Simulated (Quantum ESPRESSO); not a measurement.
# λ and ρ(T) of ZrN (Fm-3m) from pw.x, ph.x and EPW, part 4 of 4

Wanted: λ, Tc and ρ(T) of ZrN (Fm-3m) from Quantum ESPRESSO and EPW.

Quantum ESPRESSO 7.5; DFT LDA, scalar-relativistic, plane waves, PseudoDojo 0.4.1 norm-conserving pseudopotentials.

So far, coupling constant λ: step 8 (coupling and Tc: fine k 16×16×16, q 8×8×8, width 0.15 eV …) 0.802. Also resistivity at 300 K (μΩ cm): step 9 (resistivity: fine k 20×20×20, q 10×10×10, adaptive width …) 12.5.

**10. Resistivity, input with a fault, fine q mesh 16×16×16, fine mesh 16×16×16**

A variant of the settings follows.

bad.in reads:

```
--
&inputepw
   prefix = 'x'
   outdir = './tmp'
   dvscf_dir = './save'
   elph = .true.
   etf_mem = 1
   nbndsub = 9
   bands_skipped = 'exclude_bands = 1-5'
   use_ws = .true.
   vme = 'wannier'
   asr_typ = 'crystal'
   nk1 = 8
   nk2 = 8
   nk3 = 8
   nq1 = 4
   nq2 = 4
   nq3 = 4
   amass(1) = 91.224
   amass(2) = 14.007
   epwwrite = .false.
   epwread = .true.
   wannierize = .false.
   nkf1 = 16
   nkf2 = 16
   nkf3 = 16
   nqf1 = 16
   nqf2 = 16
   nqf3 = 16
   mp_mesh_k = .true.
   scattering = .true.
   iterative_bte = .true.
   epmatkqread = .false.
   assume_metal = .true.
   int_mob = .false.
   carrier = .false.
   ngaussw = -99
   mob_maxiter = 200
   broyden_beta = 0.7
   fsthick = 0.05
   degaussw = 0.0
   nstemp = 6
   temps = 150 200 273 300 400 500
   restart = .false.
   selecqread = .false.
/
```

The run is started by

```
$ OMP_NUM_THREADS=1 mpirun -n 8 epw.x -nk 8 -in bad.in > bad.out
```

What it wrote:

```text
[the first part of the log is left out]
     =============================================================================================
     Start solving iterative Boltzmann Transport Equation
     =============================================================================================
     Iteration number:         1
     =============================================================================================
       Temp     Fermi        DOS        Population SR                 Conductivity
        [K]      [eV]    [states/Ry] [carriers per cell]               [Ohm.cm]^-1
     =============================================================================================
      150.000  18.1763   0.41953E+02   0.00000E+00    0.268135E+06    0.000000E+00   -0.293459E-12
                                      -0.14211E-13    0.391279E-12    0.268135E+06   -0.430407E-11
                                      -0.14655E-13   -0.146730E-12   -0.130426E-12    0.268135E+06
      200.000  18.1756   0.36261E+02   0.00000E+00    0.188628E+06    0.260853E-12   -0.228246E-12
                                       0.35527E-14    0.260853E-12    0.188628E+06   -0.104341E-11
                                       0.66613E-14   -0.277156E-12   -0.417364E-11    0.188628E+06
      273.000  18.1754   0.34863E+02   0.00000E+00    0.122495E+06    0.000000E+00    0.000000E+00
                                      -0.53291E-14   -0.195639E-12    0.122495E+06    0.130426E-11
                                       0.35527E-14   -0.130426E-12   -0.391279E-12    0.122495E+06
      300.000  18.1756   0.36207E+02   0.00000E+00    0.106243E+06   -0.260853E-12   -0.538009E-12
                                      -0.62172E-14   -0.195639E-12    0.106243E+06    0.326066E-12
                                       0.00000E+00   -0.138578E-12   -0.202161E-11    0.106243E+06
      400.000  18.1769   0.42812E+02   0.88818E-15    0.666658E+05    0.000000E+00    0.000000E+00
                                       0.00000E+00   -0.652132E-13    0.666658E+05   -0.978197E-12
                                      -0.27756E-14   -0.692890E-13   -0.717345E-12    0.666658E+05
      500.000  18.1788   0.18133E+02  -0.44409E-15    0.451155E+05   -0.130426E-12    0.978197E-13
                                       0.31086E-14    0.652132E-13    0.451155E+05    0.260853E-12
                                       0.15543E-14   -0.692890E-13   -0.130426E-12    0.451155E+05
                                                      0.268135E+06    Max error
     [...]
     Iteration number:        17
     =============================================================================================
       Temp     Fermi        DOS        Population SR                 Conductivity
        [K]      [eV]    [states/Ry] [carriers per cell]               [Ohm.cm]^-1
     =============================================================================================
      150.000  18.1763   0.41953E+02   0.00000E+00    0.277842E+06   -0.652132E-12   -0.619525E-12
                                      -0.35527E-14   -0.260853E-12    0.277842E+06   -0.952112E-11
                                       0.10214E-13   -0.260853E-12   -0.743430E-11    0.277842E+06
      200.000  18.1756   0.36261E+02   0.00000E+00    0.195451E+06   -0.130426E-12    0.130426E-12
                                      -0.17764E-14   -0.130426E-12    0.195451E+06    0.130426E-12
                                       0.35527E-14    0.163033E-12    0.130426E-12    0.195451E+06
      273.000  18.1754   0.34863E+02   0.00000E+00    0.126898E+06   -0.195639E-12   -0.472795E-12
                                       0.00000E+00    0.652132E-13    0.126898E+06    0.652132E-12
                                      -0.44409E-15    0.521705E-12    0.260853E-12    0.126898E+06
      300.000  18.1756   0.36207E+02   0.00000E+00    0.110054E+06    0.260853E-12    0.163033E-13
                                      -0.53291E-14    0.652132E-13    0.110054E+06   -0.652132E-13
                                      -0.17764E-14    0.815165E-14   -0.110862E-11    0.110054E+06
      400.000  18.1769   0.42812E+02   0.00000E+00    0.690451E+05   -0.978197E-13    0.326066E-13
                                       0.00000E+00   -0.652132E-13    0.690451E+05    0.554312E-12
                                      -0.19984E-14    0.191564E-12   -0.489099E-12    0.690451E+05
      500.000  18.1788   0.18133E+02  -0.88818E-15    0.467205E+05    0.130426E-12    0.154881E-12
                                      -0.13323E-14    0.000000E+00    0.467205E+05    0.423886E-12
                                       0.99920E-15   -0.126351E-12   -0.358672E-12    0.467205E+05
                                                      0.559958E-06    Max error
```

Run time: 2.8 min. Hardware: 8 MPI ranks of Arm Neoverse V1, shared host.

This step gave:

```
resistivity at 300 K : 9.086 μΩ cm
```

Resistivity, by row:

```
T (K)  rho_xx (μΩ cm)  rho_yy  rho_zz  relaxation-time approximation, mean of the axes (μΩ cm)
  150           3.599   3.599   3.599                                                    3.071
  200           5.116   5.116   5.116                                                    4.363
  273            7.88    7.88    7.88                                                    6.721
  300           9.086   9.086   9.086                                                    7.751
  400           14.48   14.48   14.48                                                    12.36
  500            21.4    21.4    21.4                                                    18.27
```

This input has a window narrower than the thermal spread, and its ρ(300 K) = 9.09 μΩ cm is no result.

**11. Coupling and Tc: fine k 26×26×26, q 13×13×13, width 0.1 eV, window 0.41 eV**

The sum is repeated with other meshes, delta width and window to test it.

a2f-2.in reads:

```
--
&inputepw
   prefix = 'x'
   outdir = './tmp'
   dvscf_dir = './save'
   elph = .true.
   etf_mem = 1
   nbndsub = 9
   bands_skipped = 'exclude_bands = 1-5'
   use_ws = .true.
   vme = 'wannier'
   asr_typ = 'crystal'
   nk1 = 8
   nk2 = 8
   nk3 = 8
   nq1 = 4
   nq2 = 4
   nq3 = 4
   amass(1) = 91.224
   amass(2) = 14.007
   epwwrite = .false.
   epwread = .true.
   wannierize = .false.
   nkf1 = 26
   nkf2 = 26
   nkf3 = 26
   nqf1 = 13
   nqf2 = 13
   nqf3 = 13
   mp_mesh_k = .true.
   ephwrite = .true.
   eliashberg = .true.
   liso = .true.
   limag = .true.
   tc_linear = .true.
   tc_linear_solver = 'lapack'
   fsthick = 0.41
   degaussw = 0.1
   degaussq = 0.5
   nqstep = 500
   muc = 0.13
   wscut = 0.3
   nsiter = 500
   nstemp = 7
   temps = 0.5 1.0 2.0 4.0 8.0 16.0 32.0
/
```

The run is started by

```
$ OMP_NUM_THREADS=1 mpirun -n 8 epw.x -nk 8 -in a2f-2.in > a2f-2.out
```

What it wrote:

```text
[the first part of the log is left out]
            Electron smearing (eV) =    0.100000000000000D+00
                 Fermi window (eV) =    0.410000000000000D+00
     Finish writing .ephmat files
     ===================================================================
     Memory usage:  VmHWM =        60Mb
                   VmPeak =       535Mb
     ===================================================================
     Finish writing dos file x.dos
     Finish writing phdos files x.phdos and x.phdos_proj
     ===================================================================
     Solve isotropic Eliashberg equations
     ===================================================================
     Finish reading freq file
                  Fermi level (eV) =     1.8190853230E+01
     DOS(states/spin/eV/Unit Cell) =     2.7822961710E-01
            Electron smearing (eV) =     1.0000000000E-01
                 Fermi window (eV) =     4.1000000000E-01
     Nr irreducible k-points within the Fermi shell =       119 out of       511
           3 bands within the Fermi window
     Finish reading egnv file
     Max nr of q-points =       538
     Finish reading ikmap files
     Start reading .ephmat files
     Finish reading .ephmat files
     a2f file is not found to estimate initial gap: calculating a2f files
     Finish reading a2f file
     Electron-phonon coupling strength =    0.8711548
     Estimated Tc using McMillan expression =  15.6211 K for muc =   0.1300
     Estimated Tc using Allen-Dynes modified McMillan expression =  16.3970 K
     Estimated Tc using SISSO machine learning model =  16.1622 K
     Estimated w_log =  29.3696 meV
     Estimated BCS superconducting gap using McMillan Tc =   2.3692 meV
     WARNING WARNING WARNING
     The code may crash since tempsmax =   32.000 K is larger than McMillan Tc =    15.621 K
     Start: Solving (isotropic) linearized Eliashberg equation with solver = lapack
     For the first Temp.    0.50  K
       Total number of frequency points nsiw(     1) =   1108
       Cutoff frequency wscut =     0.3001
     Superconducting transition temp. Tc is the one which has Max. eigenvalue close to 1
      -----------------------------------------------------------------
             Temp.       Max.         nsiw     wscut    Nr. of iters
             (K)       eigenvalue    (itemp)   (eV)      to Converge
      -----------------------------------------------------------------
             0.50      3.5832242     1108      0.3001        1
             1.00      3.0777214      554      0.3002        1
             2.00      2.5748321      277      0.3005        1
             4.00      2.0757944      139      0.3021        1
             8.00      1.5823756       69      0.3010        1
            16.00      1.0975519       35      0.3075        1
            32.00      0.6305821       17      0.3032        1
      -----------------------------------------------------------------
     Finish: Solving (isotropic) linearized Eliashberg equation
```

It took 8.7 min on 8 MPI ranks.

Numbers from this step:

| Item | Value |
| --- | --- |
| coupling constant λ | 0.8712 |
| log mean phonon energy ħω_log | 29.37 meV |
| density of states at the Fermi level | 0.2782 states/eV a spin and cell |
| Fermi level on the fine mesh | 18.19 eV |

The a2F has structure finer than the step of the table below, so its rows give means over 2 meV, whole bins alone (the curve runs from 0.146 to 72.7 meV). Peaks (meV: height): 19.4: 0.755, 25.3: 1.19, 56.3: 0.652, 59.2: 1.15, 62.7: 1.12.

A2F against phonon energy; means over each step:

```csv
phonon energy (meV),a2F
2,1.3e-5
4,0.00245
6,9.4e-4
8,0.00736
10,0.00716
12,0.0667
14,0.0929
16,0.160
18,0.337
20,0.474
22,0.351
24,0.842
26,0.762
28,0.0590
30,0.00102
32,0
34,0
36,0
38,0
40,0
42,0
44,0
46,0
48,0
50,0
52,0.0155
54,0.190
56,0.446
58,0.802
60,1.07
62,1.00
64,0.558
66,0.137
68,0.00117
70,0
```

Tc lies where the eigenvalue is 1; mu* = 0.13. Eigenvalue against temperature:

```
T (K)  largest eigenvalue of the linearised gap equation
  0.5                                              3.583
    1                                              3.078
    2                                              2.575
    4                                              2.076
    8                                              1.582
   16                                              1.098
   32                                             0.6306
```

λ = 0.871 and ħω_log = 29.4 meV, against 0.802 and 28.8 with fine k 16×16×16, q 8×8×8, width 0.15 eV (+9 % in λ). The eigenvalue passes 1 near 18 K.

**12. Coupling and Tc: fine k 26×26×26, q 13×13×13, width 0.05 eV, window 0.3 eV**

The sum is repeated with other delta width and window to test it.

a2f-3.in, as its differences from a2f-2.in of step 11:

```diff
@@ -36,4 +36,4 @@
    tc_linear_solver = 'lapack'
-   fsthick = 0.41
-   degaussw = 0.1
+   fsthick = 0.3
+   degaussw = 0.05
    degaussq = 0.5
```

The run is started by

```
$ OMP_NUM_THREADS=1 mpirun -n 8 epw.x -nk 8 -in a2f-3.in > a2f-3.out
```

What it wrote:

```text
[the first part of the log is left out]
            Electron smearing (eV) =    0.500000000000000D-01
                 Fermi window (eV) =    0.300000000000000D+00
     Finish writing .ephmat files
     ===================================================================
     Memory usage:  VmHWM =        60Mb
                   VmPeak =       535Mb
     ===================================================================
     Finish writing dos file x.dos
     Finish writing phdos files x.phdos and x.phdos_proj
     ===================================================================
     Solve isotropic Eliashberg equations
     ===================================================================
     Finish reading freq file
                  Fermi level (eV) =     1.8192358002E+01
     DOS(states/spin/eV/Unit Cell) =     3.0083665292E-01
            Electron smearing (eV) =     5.0000000000E-02
                 Fermi window (eV) =     3.0000000000E-01
     Nr irreducible k-points within the Fermi shell =        88 out of       511
           3 bands within the Fermi window
     Finish reading egnv file
     Max nr of q-points =       424
     Finish reading ikmap files
     Start reading .ephmat files
     Finish reading .ephmat files
     a2f file is not found to estimate initial gap: calculating a2f files
     Finish reading a2f file
     Electron-phonon coupling strength =    0.9515851
     Estimated Tc using McMillan expression =  19.0037 K for muc =   0.1300
     Estimated Tc using Allen-Dynes modified McMillan expression =  20.0772 K
     Estimated Tc using SISSO machine learning model =  20.1099 K
     Estimated w_log =  29.9741 meV
     Estimated BCS superconducting gap using McMillan Tc =   2.8822 meV
     WARNING WARNING WARNING
     The code may crash since tempsmax =   32.000 K is larger than McMillan Tc =    19.004 K
     Start: Solving (isotropic) linearized Eliashberg equation with solver = lapack
     For the first Temp.    0.50  K
       Total number of frequency points nsiw(     1) =   1108
       Cutoff frequency wscut =     0.3001
     Superconducting transition temp. Tc is the one which has Max. eigenvalue close to 1
      -----------------------------------------------------------------
             Temp.       Max.         nsiw     wscut    Nr. of iters
             (K)       eigenvalue    (itemp)   (eV)      to Converge
      -----------------------------------------------------------------
             0.50      4.0159729     1108      0.3001        1
             1.00      3.4551668      554      0.3002        1
             2.00      2.8970973      277      0.3005        1
             4.00      2.3430337      139      0.3021        1
             8.00      1.7948864       69      0.3010        1
            16.00      1.2552706       35      0.3075        1
            32.00      0.7329874       17      0.3032        1
      -----------------------------------------------------------------
     Finish: Solving (isotropic) linearized Eliashberg equation
```

Wall time 7.3 min (8 MPI ranks); 59 min of CPU time.

This step gave:

- coupling constant λ: 0.9516
- log mean phonon energy ħω_log: 29.97 meV
- density of states at the Fermi level: 0.3008 states/eV a spin and cell

The a2F has structure finer than the step of the table below, so its rows give means over 2.5 meV, whole bins alone (the curve runs from 0.146 to 72.7 meV). Peaks (meV: height): 19.44: 0.786, 25.29: 1.31, 59.20: 1.28, 62.71: 1.23.

A2F against phonon energy; means over each step:

| phonon energy (meV) | a2F |
| --- | --- |
| 2.5 | 1.1e-4 |
| 5.0 | 8.1e-4 |
| 7.5 | 0.00235 |
| 10.0 | 0.00515 |
| 12.5 | 0.0307 |
| 15.0 | 0.156 |
| 17.5 | 0.257 |
| 20.0 | 0.481 |
| 22.5 | 0.581 |
| 25.0 | 1.13 |
| 27.5 | 0.181 |
| 30.0 | 0.00167 |
| 32.5 | 0 |
| 35.0 | 0 |
| 37.5 | 0 |
| 40.0 | 0 |
| 42.5 | 0 |
| 45.0 | 0 |
| 47.5 | 0 |
| 50.0 | 4.7e-6 |
| 52.5 | 0.0594 |
| 55.0 | 0.349 |
| 57.5 | 0.808 |
| 60.0 | 1.17 |
| 62.5 | 1.04 |
| 65.0 | 0.249 |
| 67.5 | 0.0151 |
| 70.0 | 0 |

λ = 0.952 and ħω_log = 30.0 meV, against 0.871 and 29.4 with fine k 26×26×26, q 13×13×13, width 0.1 eV (+9 % in λ). The eigenvalue passes 1 near 22 K.

**13. Results**

| Property | Result |
| --- | --- |
| Wannier functions, band error | 9 functions; 12 meV r.m.s. |
| coupling constant λ, fine k 26×26×26, q 13×13×13, width 0.1 eV, window 0.41 eV | 0.871 |
| ħω_log | 29.4 meV |
| Tc at μ* = 0.13, Allen–Dynes | 16 K |
| resistivity at 300 K, 20×20×20 | 12.5 μΩ cm, unsound |

Step 7: No branch goes imaginary on this path. Step 12: The coupling constant from the curve is λ = 0.96; modes below 25.3 meV give half. Step 12: Distinct peaks of the a2F stand at 19.4, 25.3, 59.2 and 62.7 meV; the one at 25.3 meV is strongest. On the finest meshes run, ZrN (Fm-3m) has λ = 0.87 and an unconverged phonon-limited resistivity of 12.5 μΩ cm at 300 K. The resistivity rests on one fine mesh, a coarse one, and its convergence is untested: it is no result for this metal. On the finest mesh the adaptive width still reaches 0.46 eV against a window of 0.32 eV; the window, which cuts off final states, was not widened. N(E_F) runs from 0.28 to 0.37 states/eV a spin over these sums; λ is quoted for fine k 26×26×26, q 13×13×13, width 0.1 eV, and it is not converged. The Eliashberg Tc is interpolated in log T between temperatures a factor of two apart, and its μ* acts up to a cut-off of 0.3 eV, so it weighs less than the same number in Allen and Dynes's formula. The relaxed volume lies -4.6 % from the database entry, which shifts the phonons and with them λ and ρ. Over the sums on sound settings, λ spans 0.802 to 0.952, and the Allen–Dynes Tc 13 to 20 K. Between 150 and 500 K the resistivity rises by a factor of 3.08, against 3.33 for a straight line through the origin; phonon scattering should fall faster than that line on cooling, so the temperature dependence is not converged. The q mesh of ph.x (4×4×4), the k mesh and smearing of the ground state (8×8×8) and EPW's coarse k mesh (8×8×8) were not varied. Only scattering by harmonic phonons counts; impurities, grain boundaries and thermal expansion are left out, and μ* is typed.

[The logs of pw.x and epw.x are selected lines.]

[Logs are printed without paths, hosts, clocks, repeated set-up lines and the standing remarks that a program may print on its own settings, such as how far it seeks lower states.]

[Hosts, paths, dates, database ids (printed as entryN), source tags and the programs' standing remarks are cut or masked in the printed files.]
